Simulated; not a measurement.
# 1T-PtSe2 monolayer in a perpendicular field

What dipole does a perpendicular field induce in the 1T-PtSe2 monolayer, and does the gap follow? A positive field points along +c.

Calculated with an electronic-structure code; plane-wave DFT, PBE-D3(BJ), built-in PAW (set soft_1); PAW set soft_1, in the first sound run; inputs show where later runs differ.

The experiments to compare with:

For PtSe2, 1T monolayer (MBE-grown first layer on HOPG, 77 K), “Precise Layer-Dependent Electronic Structure of MBE-Grown PtSe2” (2021, arxiv:2105.03334) gives, by scanning tunnelling spectroscopy: band gap (quasiparticle gap of the first layer from STS) 2 ± 0.1 eV [Monolayer on HOPG; substrate screening reduces the gap relative to a freestanding layer].

## (1) Set-up

The cell holds 3 atoms: 2 Se and 1 Pt. Cell: a = 3.750 Å, b = 3.750 Å, c = 35.568 Å, α = 90.0°, β = 90.0°, γ = 120.0°. Vacuum lies along c.

## (2) Relaxation

The starting cell is a guess, so the in-plane lattice and the atoms are relaxed first, with the slab cut off from its images along the normal.

input.yaml

```yaml
crystal:
  lattice:
    - [3.75, 0.0, 0.0]
    - [-1.875, 3.2475952642, 0.0]
    - [0.0, 0.0, 35.5677177975]
  atoms:
    - { symbol: Se, position: [0.6666666667, 0.3333333333, 0.4681211231] }
    - { symbol: Pt, position: [0.0, 0.0, 0.5] }
    - { symbol: Se, position: [0.3333333333, 0.6666666667, 0.5318788769] }
  periodic: [true, true, false]
kpoints:
  mp_grid: { grid: [12, 12, 1] }
hamiltonian:
  xc: pbe
  dispersion: d3bj
  pseudopotentials: { kind: paw, paw: { folder: soft_1 } }
scf:
  occupations: { method: fermi_dirac, width: 0.05 }
  convergence: { dr2_threshold: 1.0e-09 }
relax:
  f_tol: 0.004
  max_steps: 90
  cell: {}
output:
  write_potential: true
  write_density: true
  volumetric_format: npy
```

On the command line:

```sh
$ dft run input.yaml --threads 4 --pin off --max-ram 6144MiB --backend cpu --events-out ev --progress --plain --runs-dir out
```

Numbers of over 12 decimals in the logs are rounded to 6 here.

The program printed:

```text
Warning: relax.cell: scf.convergence.dr2_threshold = 1e-9 eV is looser than the 1.99339654321e-10 eV advised for a relaxation that steers and ends on the stress (1e-10 eV for each atom of the cell: 3, times the square of relax.cell.stress_2d_tol = 0.05 N/m over 12.3 Å (the atoms' height at the walk's start and 5 Å past either face), 4.076e-2 GPa, over a crystal's default 0.05). What an SCF threshold leaves in a stress goes as its square root, and in the free energy as the threshold itself, and one threshold admits the most on a small cell: [figures from the program's tests cut] Set scf.convergence.dr2_threshold to 1.99339654321e-10 eV or tighter. [rest of the remark cut]
Engine: dft, x86_64-unknown-linux-gnu
Pseudopotentials: kind: paw
Pseudopotential: Se, paw, valence charge 16, recommended cutoff 420 eV (normal), soft_1/Se.paw
Pseudopotential: Pt, paw, valence charge 18, recommended cutoff 420 eV (normal), soft_1/Pt.paw
Functional definition: PBE
  parameter kappa = 0.804
  parameter beta = 0.066725
  exchange = pbe_x(kappa = kappa, mu = beta*pi^2/3)
  correlation = pbe_c(beta = beta)
Crystal: 3 atoms, lattice volume = 433.161 Å³
Basis set: ecut = 420 eV, 8519 PW (Γ), exchange–correlation on 54×54×480 points (8 copies of the dense FFT grid, shifted against one another)
Bands: 30, of which v1, the nominal top of the filled ones, is band 25 counted from 1 (24 counted from 0)
Symmetry: 12 space group operations
Space group: P-3m1 (ITA 164), of the structure as read, at distance tolerance 7.6e-5 Å
k-points: 19 of 144
Non-local potential: Se, projectors of the file, l = 0: 2, l = 1: 2, l = 2: 3, l = 3: 1
Non-local potential: Pt, projectors of the file, l = 0: 3, l = 1: 2, l = 2: 2, l = 3: 1
PAW form: soft (Blöchl's): semilocal exchange-correlation on the pseudo side does not see the compensation charge
PAW one-centre angular grid: Se, 590 points (default); XC on 64 Gauss nodes
PAW one-centre angular grid: Pt, 590 points (default); XC on 64 Gauss nodes
Initial density: superposition of atomic densities (neutral atoms: chi_scale 0, normalization atom)
Initial wavefunctions: pseudopotential atomic-orbital guess
Functional: x = pbe(κ = 0.804, μ = 0.219515), c = pbe(β = 0.066725)
SCF iter   1: F=—  HF=-23465.425203 eV  |F-HF|=—  |Δ(HF+E_count)|=         —  Δρ=3.02e-2  dr2=4.35e0  ethr=3.10e-3  ⟨swp⟩=14.0  Hψ=3670  notcnv=0
preconditioner: auto → Resta (q_TF=auto, 1.904 Å⁻¹)  ε∞=1.7  [insulator: Δε(μ)=1.630 eV  Ē_g=9.775 eV  σ=0.050 eV  W_gap=1.00  n_scr=20 (ndim 8)  ℏωp=8.4 eV  f_vac=0.827  D(μ)=0.00/eV (n_scr^D=0)  ε∞_Penn≈1.7  vacuum switching on, ρ_ref=6.9e-3 e/Å³]
SCF iter   2: F=—  HF=-23465.236083 eV  |F-HF|=—  |Δ(HF+E_count)|=   1.89e-1  Δρ=1.94e-2  dr2=3.02e0  ethr=3.10e-3  ⟨swp⟩=4.6  Hψ=1716  notcnv=0  defer=9
SCF iter   3: F=—  HF=-23464.617958 eV  |F-HF|=—  |Δ(HF+E_count)|=   6.18e-1  Δρ=7.13e-3  dr2=8.66e-2  ethr=3.10e-3  ⟨swp⟩=3.4  Hψ=1255  notcnv=0  defer=3
SCF iter   4: F=—  HF=-23464.605415 eV  |F-HF|=—  |Δ(HF+E_count)|=   1.25e-2  Δρ=6.20e-4  dr2=1.24e-3  ethr=1.73e-4  ⟨swp⟩=3.9  Hψ=1231  notcnv=0  defer=6
SCF iter   5: F=—  HF=-23464.604995 eV  |F-HF|=—  |Δ(HF+E_count)|=   4.20e-4  Δρ=2.01e-4  dr2=1.05e-4  ethr=2.49e-6  ⟨swp⟩=4.1  Hψ=1500  notcnv=0  defer=6
SCF iter   6: F=—  HF=-23464.605047 eV  |F-HF|=—  |Δ(HF+E_count)|=   5.21e-5  Δρ=3.75e-5  dr2=9.51e-6  ethr=2.10e-7  ⟨swp⟩=3.2  Hψ=1051  notcnv=0  defer=6
SCF iter   7: F=—  HF=-23464.605037 eV  |F-HF|=—  |Δ(HF+E_count)|=   1.02e-5  Δρ=8.37e-6  dr2=3.96e-7  ethr=1.90e-8  ⟨swp⟩=3.3  Hψ=1240  notcnv=0  defer=6
SCF iter   8: F=—  HF=-23464.605094 eV  |F-HF|=—  |Δ(HF+E_count)|=   5.68e-5  Δρ=3.11e-6  dr2=3.88e-8  ethr=7.93e-10  ⟨swp⟩=3.3  Hψ=1220  notcnv=0  defer=6
SCF iter   9: F=—  HF=-23464.605094 eV  |F-HF|=—  |Δ(HF+E_count)|=   5.90e-8  Δρ=5.36e-7  dr2=1.37e-9  ethr=7.76e-11  ⟨swp⟩=3.2  Hψ=1204  notcnv=0  defer=6
SCF iter  10: F=-23464.605094 eV  HF=-23464.605094 eV  |F-HF|=3.64e-12  |Δ(HF+E_count)|=   3.10e-9  Δρ=1.07e-7  dr2=7.63e-11  ethr=2.00e-12  ⟨swp⟩=12.4  Hψ=4203  notcnv=0
SCF 1 converged in 10 iterations: F = -23464.605094 eV  dr2 = 7.63e-11
  greatest PAW one-centre occupation: 1.000 electrons in one spin orbital (limit 2), on the Pt atom at site 1 (counted from 0), in its partial waves of l = 0
relax step   1: F+E_penalty+E_count = -23464.60509374 eV  Δ(F+E_penalty+E_count) = +0.000e0 eV  max|allowed force component| = 2.133e0 eV/Å  Δτ_max = 0.0000 Å  P = +5.449 N/m  Ω = 433.161 Å³  fix = [c, alpha, beta]  reactions: c +0.000 N/m  (10 SCF iters, accepted)
Crystal: 3 atoms, lattice volume = 434.382 Å³
Initial density: handed on by an earlier stage of this run
Initial wavefunctions: those handed on with the density
iter 1 solved again at ethr=1.25e-4 eV; its pass at ethr=3.10e-3 eV (dr2=6.23e-2 eV) is discarded
SCF iter   1: F=—  HF=-23464.945673 eV  |F-HF|=—  |Δ(HF+E_count)|=         —  Δρ=5.08e-3  dr2=6.36e-2  ethr=1.25e-4  ⟨swp⟩=2.7  Hψ=3803  notcnv=0
preconditioner: auto → Resta (q_TF=auto, 1.903 Å⁻¹)  ε∞=1.8  [insulator: Δε(μ)=1.344 eV  Ē_g=9.229 eV  σ=0.050 eV  W_gap=1.00  n_scr=20 (ndim 8)  ℏωp=8.4 eV  f_vac=0.819  D(μ)=0.00/eV (n_scr^D=0)  ε∞_Penn≈1.8  vacuum switching on, ρ_ref=6.2e-3 e/Å³]
SCF iter   2: F=—  HF=-23464.937020 eV  |F-HF|=—  |Δ(HF+E_count)|=   8.65e-3  Δρ=2.73e-3  dr2=2.41e-2  ethr=1.25e-4  ⟨swp⟩=4.5  Hψ=1311  notcnv=0
SCF iter   3: F=—  HF=-23464.938512 eV  |F-HF|=—  |Δ(HF+E_count)|=   1.49e-3  Δρ=1.78e-3  dr2=2.05e-2  ethr=4.81e-5  ⟨swp⟩=2.6  Hψ=903  notcnv=0
SCF iter   4: F=—  HF=-23464.935693 eV  |F-HF|=—  |Δ(HF+E_count)|=   2.82e-3  Δρ=4.21e-4  dr2=5.43e-4  ethr=4.10e-5  ⟨swp⟩=2.9  Hψ=1026  notcnv=0  defer=3
SCF iter   5: F=—  HF=-23464.935749 eV  |F-HF|=—  |Δ(HF+E_count)|=   5.64e-5  Δρ=1.05e-4  dr2=2.97e-5  ethr=1.09e-6  ⟨swp⟩=3.4  Hψ=1073  notcnv=0  defer=4
SCF iter   6: F=—  HF=-23464.935732 eV  |F-HF|=—  |Δ(HF+E_count)|=   1.67e-5  Δρ=1.70e-5  dr2=1.96e-6  ethr=5.95e-8  ⟨swp⟩=3.3  Hψ=1075  notcnv=0  defer=4
SCF iter   7: F=—  HF=-23464.935795 eV  |F-HF|=—  |Δ(HF+E_count)|=   6.27e-5  Δρ=5.57e-6  dr2=1.44e-7  ethr=3.91e-9  ⟨swp⟩=3.7  Hψ=1290  notcnv=0  defer=5
SCF iter   8: F=—  HF=-23464.935795 eV  |F-HF|=—  |Δ(HF+E_count)|=   1.37e-7  Δρ=1.91e-6  dr2=1.55e-8  ethr=2.88e-10  ⟨swp⟩=3.2  Hψ=1048  notcnv=0  defer=5
SCF iter   9: F=-23464.935795 eV  HF=-23464.935795 eV  |F-HF|=1.76e-9  |Δ(HF+E_count)|=   2.04e-8  Δρ=2.43e-7  dr2=2.57e-10  ethr=2.00e-12  ⟨swp⟩=10.9  Hψ=4821  notcnv=0
SCF 2 converged in 9 iterations: F = -23464.935795 eV  dr2 = 2.57e-10
[...]
SCF iter   2: F=—  HF=-23464.947143 eV  |F-HF|=—  |Δ(HF+E_count)|=   1.56e-4  Δρ=3.72e-4  dr2=4.82e-4  ethr=2.41e-6  ⟨swp⟩=3.4  Hψ=1102  notcnv=0
SCF iter   3: F=—  HF=-23464.947148 eV  |F-HF|=—  |Δ(HF+E_count)|=   4.74e-6  Δρ=2.45e-4  dr2=3.53e-4  ethr=9.64e-7  ⟨swp⟩=2.7  Hψ=866  notcnv=0
SCF iter   4: F=—  HF=-23464.947101 eV  |F-HF|=—  |Δ(HF+E_count)|=   4.68e-5  Δρ=5.40e-5  dr2=9.20e-6  ethr=7.05e-7  ⟨swp⟩=2.9  Hψ=854  notcnv=0
SCF iter   5: F=—  HF=-23464.947092 eV  |F-HF|=—  |Δ(HF+E_count)|=   8.52e-6  Δρ=1.45e-5  dr2=9.20e-7  ethr=1.84e-8  ⟨swp⟩=3.5  Hψ=1064  notcnv=0
SCF iter   6: F=—  HF=-23464.947146 eV  |F-HF|=—  |Δ(HF+E_count)|=   5.39e-5  Δρ=3.39e-6  dr2=1.05e-7  ethr=1.84e-9  ⟨swp⟩=3.1  Hψ=985  notcnv=0
SCF iter   7: F=—  HF=-23464.947146 eV  |F-HF|=—  |Δ(HF+E_count)|=   1.80e-8  Δρ=1.55e-6  dr2=2.18e-8  ethr=2.09e-10  ⟨swp⟩=3.6  Hψ=1129  notcnv=0
SCF iter   8: F=-23464.947146 eV  HF=-23464.947146 eV  |F-HF|=1.97e-9  |Δ(HF+E_count)|=   7.03e-9  Δρ=2.74e-7  dr2=3.89e-10  ethr=2.00e-12  ⟨swp⟩=11.1  Hψ=4684  notcnv=0
SCF 3 converged in 8 iterations: F = -23464.947146 eV  dr2 = 3.89e-10
relax step   3: F+E_penalty+E_count = -23464.94714641 eV  Δ(F+E_penalty+E_count) = -1.135e-2 eV  max|allowed force component| = 4.287e-2 eV/Å  Δτ_max = 0.0264 Å  P = -1.250 N/m  Ω = 434.013 Å³  energy of the carried Pulay correction = -3.834e-5 eV  fix = [c, alpha, beta]  reactions: c -0.000 N/m  (8 SCF iters, accepted)
[...]
relax step   4: F+E_penalty+E_count = -23464.95687000 eV  Δ(F+E_penalty+E_count) = -9.724e-3 eV  max|allowed force component| = 1.194e-2 eV/Å  Δτ_max = 0.0113 Å  P = -0.401 N/m  Ω = 427.304 Å³  energy of the carried Pulay correction = +2.655e-4 eV  fix = [c, alpha, beta]  reactions: c -0.000 N/m  (7 SCF iters, accepted)
[...]
relax step   5: F+E_penalty+E_count = -23464.95860371 eV  Δ(F+E_penalty+E_count) = -1.734e-3 eV  max|allowed force component| = 1.499e-3 eV/Å  Δτ_max = 0.0109 Å  P = +0.013 N/m  Ω = 423.217 Å³  energy of the carried Pulay correction = +4.529e-4 eV  fix = [c, alpha, beta]  reactions: c +0.000 N/m  (7 SCF iters, accepted)
Basis set: ecut = 420 eV, 8303 PW (Γ), exchange–correlation on 50×50×480 points (8 copies of the dense FFT grid, shifted against one another)
Initial wavefunctions: pseudopotential atomic-orbital guess (no wavefunctions were taken with the density)
iter 1 solved again at ethr=4.96e-7 eV; its pass at ethr=3.10e-3 eV (dr2=2.48e-4 eV) is discarded
SCF iter   1: F=—  HF=-23464.958175 eV  |F-HF|=—  |Δ(HF+E_count)|=         —  Δρ=1.88e-5  dr2=2.65e-7  ethr=4.96e-7  ⟨swp⟩=6.2  Hψ=5811  notcnv=0
eigensolver tolerance schedule: the retry pair's looser diagonalisation over-reported the residual by 934.12 of it (diagonalisation noise at 0.18 of the residual, at the tolerance the schedule requests for it); recorded, not acted on — ethr = c·dr2/N_el stays at c = 1.0e-1
preconditioner: auto → Resta (q_TF=auto, 1.911 Å⁻¹)  ε∞=1.8  [insulator: Δε(μ)=1.378 eV  Ē_g=9.365 eV  σ=0.050 eV  W_gap=1.00  n_scr=20 (ndim 8)  ℏωp=8.5 eV  f_vac=0.820  D(μ)=0.00/eV (n_scr^D=0)  ε∞_Penn≈1.8  vacuum switching on, ρ_ref=6.4e-3 e/Å³]
SCF iter   2: F=—  HF=-23464.958220 eV  |F-HF|=—  |Δ(HF+E_count)|=   4.44e-5  Δρ=9.26e-6  dr2=5.76e-8  ethr=5.30e-10  ⟨swp⟩=4.3  Hψ=1641  notcnv=0
SCF iter   3: F=—  HF=-23464.958220 eV  |F-HF|=—  |Δ(HF+E_count)|=   6.36e-8  Δρ=1.49e-6  dr2=1.29e-8  ethr=1.15e-10  ⟨swp⟩=3.0  Hψ=1207  notcnv=0
SCF iter   4: F=—  HF=-23464.958220 eV  |F-HF|=—  |Δ(HF+E_count)|=  9.97e-10  Δρ=9.33e-7  dr2=4.15e-9  ethr=2.59e-11  ⟨swp⟩=3.0  Hψ=1007  notcnv=0
iter 5 met the thresholds in force, and the SCF goes on: an eigenvalue changes by 1.07 meV, over its tolerance of 1.05 meV (output.eigenvalues, Limitations)
SCF iter   5: F=-23464.958220 eV  HF=-23464.958220 eV  |F-HF|=3.13e-10  |Δ(HF+E_count)|=  1.89e-10  Δρ=2.52e-7  dr2=1.06e-10  ethr=2.00e-12  ⟨swp⟩=14.8  Hψ=4860  notcnv=0
SCF iter   6: F=-23464.958220 eV  HF=-23464.958220 eV  |F-HF|=4.00e-11  |Δ(HF+E_count)|=  4.40e-10  Δρ=6.17e-8  dr2=8.07e-12  ethr=1.00e-12  ⟨swp⟩=6.9  Hψ=3077  notcnv=0
SCF 6 converged in 6 iterations: F = -23464.958220 eV  dr2 = 8.07e-12
relax step   6: F+E_penalty+E_count = -23464.95821963 eV  Δ(F+E_penalty+E_count) = +3.841e-4 eV  max|allowed force component| = 1.730e-3 eV/Å  Δτ_max = 0.0000 Å  P = +0.010 N/m  Ω = 423.217 Å³  fix = [c, alpha, beta]  reactions: c +0.000 N/m  stress off target by 9.62e-3 N/m on what of the cell is left free  SCF on the basis re-selected at this cell (its energy is not comparable with the rows above)  (6 SCF iters)
basis re-selected at this cell: Δ(F+E_penalty+E_count) = +3.841e-4 eV, ΔP = -0.003 N/m vs the last step (what re-selecting the basis moved, of the pressure what is left beyond the Pulay correction that the steps carried, after the strain that the cell walked since its last selection, with what the two solves' SCF thresholds leave and, on support functions, any second-order correction that the steps lacked; it is no measure of the basis error at this ecutwfc). The dense FFT grid was sized anew with the basis: this SCF ran on 25×25×240 points, the steps before it on 27×27×240, so part of this shift can come from that change (see relax.cell in the input reference). [rest of the remark cut]
SCF converged after 6 iterations
an eigenvalue changed by more than its tolerance at an iteration that met the thresholds in force, so the SCF went on 1 time: the last check found none over its tolerance
Free energy (F): -23464.958220 eV
Harris-Foulkes:  -23464.958220 eV  (|F-HF|=4.00e-11)
Internal energy: -23464.958219 eV  (E = F + TS)
E sigma→0 (E₀):  -23464.958220 eV
Entropy (-TS):   -0.000000 eV (-0.000 meV/atom)
Fermi energy:    -4.942386 eV
--- Per-component energies (eV) ---
  E_band       = -1847.143878
  E_kinetic    = 816.442652
  E_local      = -150768.934456  (includes V_loc(G=0)·N_el)
  E_nonlocal   = -504.488085
  E_hartree    = 74878.213655
  E_xc         = -402.122413
  E_vxc        = -451.566202  (∫ρ·V_xc dr)
  E_paw        = -13744.469797  (= ΣΔE_a)
  E_vpaw       = -695.025985  (= ΣTr[D̂ρ^β])
  E_aug_tail   = 0.000388  (compensation charges beyond the density's cutoff)
  E_ewald      = 66261.295621
  E_disp       = -0.895785  (pairwise vdW)
  E_smearing   = -0.000000  (= −TS)
  E_closure    = 0.000000  (closes the sum)
  Σ components = -23464.958220   (vs F -23464.958220, Δ=0.00e0)
--- Forces (eV/Å), atoms counted from 1 ---
  atom   1  Se    -0.00000000     0.00000000    -0.00173031
  atom   2  Pt    -0.00000000     0.00000000     0.00000000
  atom   3  Se    -0.00000000    -0.00000000     0.00173031
  max |Σ_I F_I| component: 2.31e-18 eV/Å
--- 2D stress c σ (N/m, compression-positive) ---
        0.009617       0.000000       0.000000
        0.000000       0.009617      -0.000000
        0.000000      -0.000000       0.000000
  P = ½ c Tr σ = 0.0096 N/m
--- Band table (eV; the first three rows and the last of 19) ---
  k-point 0: bands = [... 21 lower, -6.9570, -6.3269, -5.6529, -5.6529, -2.6903, -2.6903, -1.1482, -0.4467, ... 1 higher]
  k-point 1: bands = [... 21 lower, -7.1966, -6.1957, -5.7134, -5.6489, -3.1898, -2.8042, -0.8903, -0.3253, ... 1 higher]
  k-point 2: bands = [... 21 lower, -7.6444, -5.9413, -5.8562, -5.7194, -4.0192, -3.0107, -0.3481, -0.0403, ... 1 higher]
  k-point 18: bands = [... 21 lower, -8.1848, -7.9624, -6.6339, -6.6339, -3.8777, -3.8777, 0.3894, 2.4578, ... 1 higher]
  the weakly bound empty levels are not read free of the cell's end (no_gap_told)
--- Relaxed structure (5 steps of the walk, 5 accepted, 1 SCFs on fresh bases) ---
  F+E_penalty+E_count = -23464.95821963 eV   max|allowed force component| = 1.730e-3 eV/Å   (the final SCF, on the basis selected at the relaxed cell)
  cell:  # Å, volume = 423.2167 Å³
    - [3.706706, 0, 0]
    - [-1.853353, 3.210101, 0]
    - [0, 0, 35.5677177975]
  atoms:
    - { symbol: Se, position: [0.666667, 0.333333, 0.462761] }
    - { symbol: Pt, position: [0, 0, 0.5] }
    - { symbol: Se, position: [0.333333, 0.666667, 0.537239] }
```

It took 17 s on 4 threads of AMD EPYC 7R13 (Zen 3), shared host; peak memory 0.91 GiB.

Step by step:

| step | energy less that of the first step (eV) | largest force component (eV/Å) | volume (Å³) |
| --- | --- | --- | --- |
| 1 | 0.0000 | 2.1328 | 433.16 |
| 2 | -0.3307 | 0.3436 | 434.38 |
| 3 | -0.3421 | 0.0429 | 434.01 |
| 4 | -0.3518 | 0.0119 | 427.30 |
| 5 | -0.3535 | 0.0015 | 423.22 |
| 6* | -0.3531 | 0.0017 | 423.22 |

Relaxation steps marked * repeat the geometry before them on a plane-wave basis chosen anew for their cell, so energy and pressure can jump there.

The run keeps the 12 symmetry operations that it works with, so distortions that break them were not tested.

| cell as run | before | after | change |
| --- | --- | --- | --- |
| a (Å) | 3.750 | 3.707 | -1.2 % |
| b (Å) | 3.750 | 3.707 | -1.2 % |

The atoms that moved most (Å, along periodic axes as changes of fractional coordinates times the final cell, across vacuum about the mean position):

| atom | dx | dy | dz | length |
| --- | --- | --- | --- | --- |
| Se1 | 0.000 | 0.000 | -0.191 | 0.191 |
| Se3 | 0.000 | 0.000 | 0.191 | 0.191 |

The relaxed structure:

```cif
data_structure
_symmetry_space_group_name_H-M 'P 1'
_symmetry_Int_Tables_number 1
_cell_length_a 3.7067
_cell_length_b 3.7067
_cell_length_c 35.5677
_cell_angle_alpha 90.000
_cell_angle_beta 90.000
_cell_angle_gamma 120.000
_cell_volume 423.22
loop_
_atom_site_label
_atom_site_type_symbol
_atom_site_fract_x
_atom_site_fract_y
_atom_site_fract_z
_atom_site_occupancy
Se1 Se 0.66667 0.33333 0.46276 1
Pt2 Pt 0.00000 0.00000 0.50000 1
Se3 Se 0.33333 0.66667 0.53724 1
```

The lattice constant a goes from 3.750 to 3.707 Å.

[end of part 1 of 4]

[Logs are printed without paths, hosts, clocks, repeated set-up lines and the standing remarks that a program may print on its own settings, such as how far it seeks lower states.]

[Hosts, paths, dates, database ids (printed as entryN), source tags and the programs' standing remarks are cut or masked in the printed files.]

[Maps of the electrostatic potential energy from the program leave out the sawtooth potential of an applied field or a dipole correction, so their vacuum need not be flat; planar profiles and work functions include it.]
